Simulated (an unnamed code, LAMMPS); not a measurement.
## A frame of liquid aqueous FeCl2 from 298 K (168 atoms): geometry optimisation

How does a frame of liquid aqueous FeCl2 from 298 K (168 atoms) relax, and what do bonds, charges and levels look like afterwards?

Method: Kohn-Sham DFT, PBE, PAW (set soft_2), plane waves, in the unnamed code.

**1. Starting point**

The cell holds 168 atoms: 55 O, 110 H, 1 Fe and 2 Cl. Its edges and angles: a = 11.886 Å, b = 11.886 Å, c = 11.886 Å, α = 90.0°, β = 90.0°, γ = 90.0°. 55 H2O, 1 Fe2+, 2 Cl- placed at random, at 1.1 g/cm³; overlaps pushed apart, then 10 ps at 398 K with divalent ions of Li, Roberts, Chakravorty and Merz (J. Chem. Theory Comput. 9, 2733 (2013)); Joung-Cheatham ions (J. Phys. Chem. B 112, 9020 (2008)); SPC/E water (Berendsen, Grigera and Straatsma, J. Phys. Chem. 91, 6269 (1987)). Snapshot after 20 ps at 298 K and fixed volume.

Before any run, some limits are plain. The network of contacts between molecules at the start is that of the classical potential that made the cell. The functional has no dispersion term, which matters for the binding between molecules or layers. The density was typed from a rule of thumb and may lie off the real one at this temperature. Without a Hubbard term or exact exchange, open shells on Fe are likely too delocalised. Only the Γ point is sampled, in a cell whose shortest periodic width is 12 Å.

**2. Single point at the start**

The forces at the start show how far the geometry lies from a minimum of this functional.

input.yaml reads:

```yaml
crystal:
  lattice:
    - [11.8865, 0.0, 0.0]
    - [0.0, 11.8865, 0.0]
    - [0.0, 0.0, 11.8865]
  atoms:
    - { symbol: O, position: [0.29871, 0.19818, 0.46717] }
    - { symbol: H, position: [0.23213, 0.1532, 0.4921] }
    - { symbol: H, position: [0.32925, 0.16586, 0.39575] }
    - { symbol: O, position: [0.27871, 0.62782, 0.28571] }
    [... 158 atom lines left out ...]
    - { symbol: O, position: [0.55904, 0.76151, 0.60141] }
    - { symbol: H, position: [0.57118, 0.67897, 0.59062] }
    - { symbol: H, position: [0.59754, 0.78653, 0.67191] }
    - { symbol: Fe, position: [0.35879, 0.31496, 0.58267], spin: 4.0 }
    - { symbol: Cl, position: [0.08957, 0.05188, 0.47946] }
    - { symbol: Cl, position: [0.67451, 0.46853, 0.16736] }
magnetization:
  spin_polarized: true
kpoints:
  mp_grid: { grid: [1, 1, 1] }
hamiltonian:
  xc: pbe
scf:
  occupations: { method: fermi_dirac, width: 0.05 }
  lower_state_search: "off"
output:
  forces: true
  stress: true
  populations: true
  dos:
    method: { smearing: { sigma: 0.1 } }
    de: 0.1
    projected: { site_lists: { Cl: [Cl], Fe: [Fe], H: [H], O: [O] } }
  eigenvalues: true
```

Run with:

```sh
$ dft run input.yaml --threads 4 --pin off --max-ram 8192MiB --backend cpu --events-out ev --progress --plain --runs-dir out
```

It took 1.7 min on 4 threads of Intel Xeon Platinum 8259CL at 2.50GHz (Skylake/Cascade Lake), shared host; peak memory 3.7 GiB.

The run gave:

| Item | Value |
| --- | --- |
| free energy | -39617.2097 eV |
| free energy per atom | -235.8167 eV/atom |
| SCF cycles | 22 |
| pressure | -1.498 GPa |
| r.m.s. force component | 0.55 eV/Å |
| longest force | 1.916 eV/Å |
| Fermi energy | 1.92 eV |
| levels partly filled by over 2 per cent | 3 |
| total moment | 4.128 μB |
| absolute moment | 4.182 μB |
| spilling of the projection | 0.01046 |

The r.m.s. force component of 0.55 eV/Å and the pressure of -1.5 GPa set the starting point.

Neighbours are counted within 1.21 Å (H-O), 2.48 Å (O-Fe).

Length of the force by element and coordination:

| element | coordination | atoms | mean length of the force (eV/Å) | spread | least | most |
| --- | --- | --- | --- | --- | --- | --- |
| Cl | all | 2 | 0.358 | 0.0774 | 0.280 | 0.435 |
| Fe | all | 1 | 0.881 | 0 | 0.881 | 0.881 |
| H | all | 110 | 0.951 | 0.308 | 0.173 | 1.66 |
| O | all | 55 | 0.771 | 0.403 | 0.118 | 1.92 |
| O | 2 | 49 | 0.679 | 0.312 | 0.118 | 1.48 |
| O | 3 | 6 | 1.52 | 0.239 | 1.10 | 1.92 |

**3. Relaxation**

The atoms are relaxed in the fixed cell, aiming at the force tolerance of the input.

input.yaml, the sections that differ from step 2:

```yaml
output:
  forces: true
relax:
  f_tol: 0.05
  max_steps: 130
# crystal, magnetization, kpoints, hamiltonian, scf: as in step 2
```

The job ended after 23 min (4 threads; peak memory 3.7 GiB; 86 min of CPU time).

Step by step (22 of 42):

| step | energy less that of the first step (eV) | largest force component (eV/Å) |
| --- | --- | --- |
| 1 | 0.0000 | 1.6144 |
| 3 | -5.9243 | 1.8798 |
| 5 | -7.6076 | 1.7828 |
| 7 | -8.3128 | 0.6120 |
| 9 | -8.6097 | 0.6325 |
| 11 | -8.7553 | 0.4139 |
| 13 | -8.8913 | 1.0426 |
| 15 | -9.0613 | 0.5148 |
| 17 | -9.2012 | 0.4378 |
| 19 | -9.3262 | 0.7244 |
| 21 | -9.4379 | 0.4623 |
| 22 | -9.4950 | 0.5448 |
| 24 | -9.5971 | 0.6019 |
| 26 | -9.7600 | 0.4803 |
| 28 | -9.8439 | 0.1053 |
| 30 | -9.9216 | 0.3563 |
| 32 | -9.9847 | 0.1967 |
| 34 | -10.0259 | 0.1014 |
| 36 | -10.0824 | 0.2442 |
| 38 | -10.0518 | 0.3634 |
| 40 | -10.1311 | 0.1009 |
| 42 | -10.1440 | 0.0486 |

Relaxation steps 38, 40 were tried and not accepted.

The atoms that moved most (Å):

| atom | dx | dy | dz | length |
| --- | --- | --- | --- | --- |
| H159 | -0.164 | 1.292 | -2.311 | 2.653 |
| H153 | -1.976 | 1.209 | 0.029 | 2.317 |
| H156 | 0.047 | 1.986 | -0.298 | 2.009 |
| H150 | -0.784 | 1.243 | -1.278 | 1.948 |
| H72 | 0.698 | 1.074 | 1.089 | 1.681 |
| H81 | 0.631 | -0.935 | -1.192 | 1.641 |
| H9 | -0.766 | 1.334 | 0.013 | 1.539 |
| O151 | -0.811 | 1.164 | 0.207 | 1.434 |

The relaxation changed the energy by -60.4 meV/atom, and atoms moved by 0.82 Å r.m.s., 2.7 Å at most.

**4. Local order after relaxation**

Bonds before and after, by the cutoffs listed below:

| pair | bonds before | bonds after | mean before (Å) | mean after (Å) | spread before (Å) | spread after (Å) |
| --- | --- | --- | --- | --- | --- | --- |
| H-O | 110 | 110 | 1.000 | 0.992 | 0.000 | 0.009 |
| O-Fe | 6 | 6 | 2.022 | 2.154 | 0.042 | 0.058 |

Density 1.10 g/cm³, 9.997 Å³ an atom.

g(r), total and by pair (bins of 0.2 Å):

| r (Å) | total | H-H | H-O | H-Cl | H-Fe | O-O | O-Cl |
| --- | --- | --- | --- | --- | --- | --- | --- |
| 0.90 | 4.63 | 0.00 | 10.80 | 0.00 | 0.00 | 0.00 | 0.00 |
| 1.10 | 0.77 | 0.00 | 1.78 | 0.00 | 0.00 | 0.00 | 0.00 |
| 1.30 | 0.00 | 0.00 | 0.00 | 0.00 | 0.00 | 0.00 | 0.00 |
| 1.50 | 0.83 | 1.90 | 0.04 | 0.00 | 0.00 | 0.00 | 0.00 |
| 1.70 | 0.95 | 0.54 | 1.68 | 0.00 | 0.00 | 0.00 | 0.00 |
| 1.90 | 0.64 | 0.09 | 1.40 | 0.00 | 0.00 | 0.00 | 0.00 |
| 2.10 | 0.58 | 1.05 | 0.10 | 2.12 | 0.00 | 0.00 | 0.00 |
| 2.30 | 0.94 | 2.00 | 0.04 | 3.47 | 0.00 | 0.00 | 0.00 |
| 2.50 | 0.45 | 0.95 | 0.02 | 1.49 | 0.00 | 0.07 | 0.00 |
| 2.70 | 0.70 | 0.47 | 0.18 | 0.00 | 5.76 | 3.51 | 0.00 |
| 2.90 | 0.72 | 0.48 | 0.60 | 0.00 | 3.73 | 2.08 | 0.69 |
| 3.10 | 1.03 | 0.71 | 1.52 | 0.00 | 0.00 | 0.55 | 1.89 |
| 3.30 | 1.27 | 0.83 | 1.92 | 0.85 | 0.56 | 0.41 | 3.92 |
| 3.50 | 1.13 | 1.08 | 1.33 | 1.50 | 0.00 | 0.64 | 1.02 |
| 3.70 | 1.14 | 1.42 | 0.98 | 2.40 | 0.00 | 0.65 | 0.89 |
| 3.90 | 1.15 | 1.22 | 1.08 | 1.40 | 0.00 | 1.30 | 0.38 |
| 4.10 | 1.08 | 1.21 | 0.99 | 0.89 | 0.36 | 0.97 | 0.75 |
| 4.30 | 1.04 | 1.06 | 0.94 | 0.66 | 0.98 | 1.48 | 1.31 |
| 4.50 | 1.03 | 1.01 | 1.00 | 0.30 | 1.49 | 1.22 | 1.21 |
| 4.70 | 1.03 | 0.93 | 1.08 | 0.96 | 1.65 | 1.25 | 0.55 |
| 4.90 | 1.01 | 0.98 | 1.06 | 1.01 | 1.26 | 0.97 | 0.75 |
| 5.10 | 0.92 | 0.93 | 0.87 | 1.16 | 1.64 | 0.90 | 1.40 |
| 5.30 | 0.96 | 1.02 | 0.95 | 1.50 | 0.65 | 0.77 | 1.31 |
| 5.50 | 1.00 | 0.96 | 1.05 | 0.30 | 0.40 | 1.01 | 1.21 |
| 5.70 | 0.96 | 0.96 | 1.00 | 1.13 | 1.31 | 0.68 | 1.12 |

Bonds by pair of elements; cutoffs follow the first minimum of g(r), held within bounds set by covalent radii, and pairs that aren't listed don't count as bonded:

| pair A-B | cutoff (Å) | bonds | mean length (Å) | spread (Å) | shortest (Å) | B about A | A about B |
| --- | --- | --- | --- | --- | --- | --- | --- |
| H-O | 1.21 | 110 | 0.992 | 0.009 | 0.97 | 1 | 2 |
| O-Fe | 2.62 | 6 | 2.15 | 0.058 | 2.05 | 0.109 | 6 |

How many atoms have how many bonded neighbours:

| element | mean | 0 | 1 | 2 | 3 | 6 |
| --- | --- | --- | --- | --- | --- | --- |
| Cl | 0 | 2 | 0 | 0 | 0 | 0 |
| Fe | 6 | 0 | 0 | 0 | 0 | 1 |
| H | 1 | 0 | 110 | 0 | 0 | 0 |
| O | 2.11 | 0 | 0 | 49 | 6 | 0 |

Bond angles (no mean is given where the spread exceeds 20°):

| angle | count | mean (°) | spread (°) |
| --- | --- | --- | --- |
| H-O-H | 55 | 106 | 2.4 |
| O-Fe-O | 15 | - | - |
| Fe-O-H | 12 | 119 | 6.1 |

Hydrogen bonds between water molecules (O–O under 3.5 Å, H–O···O angle under 30°):

| hydrogen bonds to other water | molecules |
| --- | --- |
| 0 | 0 |
| 1 | 2 |
| 2 | 5 |
| 3 | 19 |
| 4 | 26 |
| 5 | 3 |

First shells of the ions:

| ion | count | shell | mean number |
| --- | --- | --- | --- |
| Cl | 2 | H within 2.9 A | 6 |

Bond length by coordination (bonds to H left out):

| element | coordination | atoms | mean bond length (Å) |
| --- | --- | --- | --- |
| O | 3 | 6 | 2.15 |

Counting bonds as in the table, all Fe atoms have 6, all H atoms have 1 and 89 % of O atoms have 2 bonded neighbours. The H-O-H angle averages 106° with a spread of 2°. The 55 water molecules hold 3.42 hydrogen bonds each to other water on average, with a mean O–O distance of 2.78 Å. Ion shells in this frame: Cl 6.0 (H within 2.9 Å).

**5. Single point at the relaxed geometry**

One more single point at the end of the walk gives the fuller output and checks the residual forces.

input.yaml reads:

```yaml
crystal:
  lattice:
    - [11.8865, 0.0, 0.0]
    - [0.0, 11.8865, 0.0]
    - [0.0, 0.0, 11.8865]
  atoms:
    - { symbol: O, position: [0.31068, 0.15672, 0.44554] }
    - { symbol: H, position: [0.23929, 0.1173, 0.45978] }
    - { symbol: H, position: [0.36268, 0.10159, 0.41106] }
    - { symbol: O, position: [0.30351, 0.60568, 0.26576] }
    [... 158 atom lines left out ...]
    - { symbol: O, position: [0.53336, 0.72955, 0.65449] }
    - { symbol: H, position: [0.56106, 0.65124, 0.64483] }
    - { symbol: H, position: [0.57741, 0.76737, 0.71524] }
    - { symbol: Fe, position: [0.35439, 0.27714, 0.57576], spin: 4.0 }
    - { symbol: Cl, position: [0.08141, 0.03462, 0.49776] }
    - { symbol: Cl, position: [0.69249, 0.50072, 0.13552] }
magnetization:
  spin_polarized: true
kpoints:
  mp_grid: { grid: [1, 1, 1] }
hamiltonian:
  xc: pbe
scf:
  occupations: { method: fermi_dirac, width: 0.05 }
  lower_state_search: "off"
output:
  forces: true
  stress: true
  populations: true
  dos:
    method: { smearing: { sigma: 0.1 } }
    de: 0.1
    projected: { site_lists: { Cl: [Cl], Fe: [Fe], H: [H], O: [O] } }
  eigenvalues: true
  write_density: true
  write_potential: true
  volumetric_format: npy
  elf: true
```

Run time: 93 s. Hardware: 4 threads; peak memory 3.7 GiB.

The program notes that the exchange-correlation potential is rough where the density is thin.

Read from the output:

```
free energy                                      : -39627.3537 eV
free energy per atom                             : -235.8771 eV/atom
SCF cycles                                       : 17
pressure                                         : 0.06795 GPa
r.m.s. force component                           : 0.00696 eV/Å
longest force                                    : 0.05505 eV/Å
Fermi energy                                     : 1.478 eV
gap (highest filled to lowest empty level) : 0.5628 eV
total moment                                     : 4 μB
absolute moment                                  : 4.063 μB
spilling of the projection                       : 0.01036
```

Löwdin charges by element and coordination (they lack the spilled electrons, 0.029 e an atom on average):

| element | coordination | atoms | mean charge (e) | spread | least | most |
| --- | --- | --- | --- | --- | --- | --- |
| Cl | all | 2 | -0.554 | 0.0354 | -0.590 | -0.519 |
| Fe | all | 1 | 1.27 | 0 | 1.27 | 1.27 |
| H | all | 110 | 0.387 | 0.0083 | 0.357 | 0.406 |
| O | all | 55 | -0.688 | 0.0138 | -0.724 | -0.667 |
| O | 2 | 49 | -0.686 | 0.0112 | -0.712 | -0.667 |
| O | 3 | 6 | -0.710 | 0.0127 | -0.724 | -0.686 |

Magnetic moments by element and coordination:

| element | coordination | atoms | mean moment (μB) | spread | least | most |
| --- | --- | --- | --- | --- | --- | --- |
| Cl | all | 2 | 1.0e-4 | 1.0e-4 | 0 | 3.0e-4 |
| Fe | all | 1 | 3.38 | 0 | 3.38 | 3.38 |
| H | all | 110 | 1.0e-4 | 3.0e-4 | -1.0e-4 | 0.0016 |
| O | all | 55 | 0.0019 | 0.0055 | 0 | 0.0236 |
| O | 2 | 49 | 1.0e-4 | 1.0e-4 | 0 | 5.0e-4 |
| O | 3 | 6 | 0.0173 | 0.0033 | 0.0128 | 0.0236 |

States in the cell by windows of 1 eV, zero at the Fermi level; the larger projections on atomic orbitals stand beside the total:

| from (eV) | to (eV) | total up | total down | O p | H s | O s |
| --- | --- | --- | --- | --- | --- | --- |
| -18 | -17 | 0.0 | 0.0 | 0.0 | 0.0 | 0.0 |
| -17 | -16 | 1.0 | 1.0 | 0.0 | 0.1 | 0.0 |
| -16 | -15 | 1.0 | 1.0 | 0.0 | 0.1 | 0.0 |
| -15 | -12 | 0.0 | 0.0 | 0.0 | 0.0 | 0.0 |
| -12 | -11 | 0.3 | 0.3 | 0.4 | 0.2 | 0.0 |
| -11 | -10 | 35.2 | 35.0 | 48.6 | 20.2 | 0.1 |
| -10 | -9 | 19.5 | 19.7 | 27.5 | 11.1 | 0.1 |
| -9 | -8 | 2.6 | 2.4 | 3.8 | 0.5 | 0.4 |
| -8 | -7 | 22.9 | 22.3 | 34.9 | 4.5 | 4.6 |
| -7 | -6 | 21.9 | 22.5 | 36.9 | 2.5 | 4.1 |
| -6 | -5 | 12.9 | 12.0 | 22.2 | 0.5 | 1.2 |
| -5 | -4 | 50.6 | 51.4 | 93.5 | 0.6 | 0.2 |
| -4 | -3 | 7.1 | 5.3 | 6.7 | 0.1 | 0.0 |
| -3 | -2 | 1.9 | 0.0 | 0.3 | 0.0 | 0.0 |
| -2 | -1 | 1.1 | 0.0 | 0.3 | 0.0 | 0.0 |
| -1 | 0 | 0.0 | 1.0 | 0.0 | 0.0 | 0.0 |
| 0 | 1 | 0.3 | 2.3 | 0.1 | 0.3 | 0.1 |
| 1 | 2 | 0.7 | 2.4 | 0.2 | 1.0 | 0.4 |
| 2 | 3 | 6.0 | 6.4 | 0.9 | 6.8 | 2.1 |
| 3 | 4 | 11.6 | 11.4 | 1.7 | 11.5 | 3.0 |
| 4 | 5 | 9.9 | 10.0 | 1.4 | 8.1 | 1.9 |

Between -26 and -18 eV lie 110 more states.

The levels nearest the highest filled one (over half full), pooled over k-points and spins:

| level less the highest filled one (eV) | occupation |
| --- | --- |
| -3.10 | 1 |
| -3.07 | 1 |
| -1.94 | 1 |
| -1.82 | 1 |
| -1.60 | 1 |
| 0 | 0.996 |
| 0.563 | 0.003 |
| 0.650 | 0.001 |
| 1.30 | 0 |
| 1.30 | 0 |
| 1.55 | 0 |
| 2.23 | 0 |

Mean Löwdin charges: Cl -0.55, Fe +1.27, H +0.39, O -0.69 e (they miss 1.0 % of the electrons, so they add up to more than the cell's charge). The cell holds a total moment of 4.00 μB.

**6. Summary of results**

| Property | Result |
| --- | --- |
| energy change in the relaxation | -60.38 meV/atom |
| r.m.s. displacement | 0.818 Å |
| largest displacement | 2.653 Å |
| free energy per atom | -235.8771 eV/atom |
| pressure | 0.06795 GPa |
| r.m.s. force component | 0.00696 eV/Å |
| gap (highest filled to lowest empty level) | 0.5628 eV |
| wall time of the 3 DFT runs | 26 min |

Relaxation lowers the energy by 60.4 meV/atom and moves atoms by 0.82 Å r.m.s.; the r.m.s. force component goes from 0.55 to 0.0070 eV/Å, the pressure goes from -1.5 to 0.068 GPa. By the final cutoffs no bond was broken or made. From the first step to the last the energy fell by 10.144 eV, and the largest move was 2.65 Å (H159). The O-Fe bonds change most in mean length: from 2.022 Å (spread 0.042) to 2.154 Å (spread 0.058). Counting bonds as in the table, all Fe atoms have 6, all H atoms have 1 and 89 % of O atoms have 2 bonded neighbours. The 55 water molecules hold 3.42 hydrogen bonds each to other water on average, with a mean O–O distance of 2.78 Å. The highest filled and lowest empty levels differ by 0.563 eV (at Γ alone); a semilocal functional tends to put such gaps too low. In a disordered cell it changes from sample to sample and from frame to frame. The cell holds a total moment of 4.00 μB.

What to keep in mind: In the spin-polarised runs the search for a state of lower energy was switched off. The network of contacts between molecules at the start is that of the classical potential that made the cell; in DFT atoms moved by 0.82 Å r.m.s. The run was spin polarised, started with a moment on one atom, ending at 4.0 μB in the cell; that starting order needn't be the real material's, and it bears on forces, charges and levels. With open d shells in the cell, the gap can be one between d levels of these ions, not the gap of the host.

[Logs are printed without paths, hosts, clocks, repeated set-up lines and the standing remarks that a program may print on its own settings, such as how far it seeks lower states.]

[Hosts, paths, dates, database ids (printed as entryN), source tags and the programs' standing remarks are cut or masked in the printed files.]
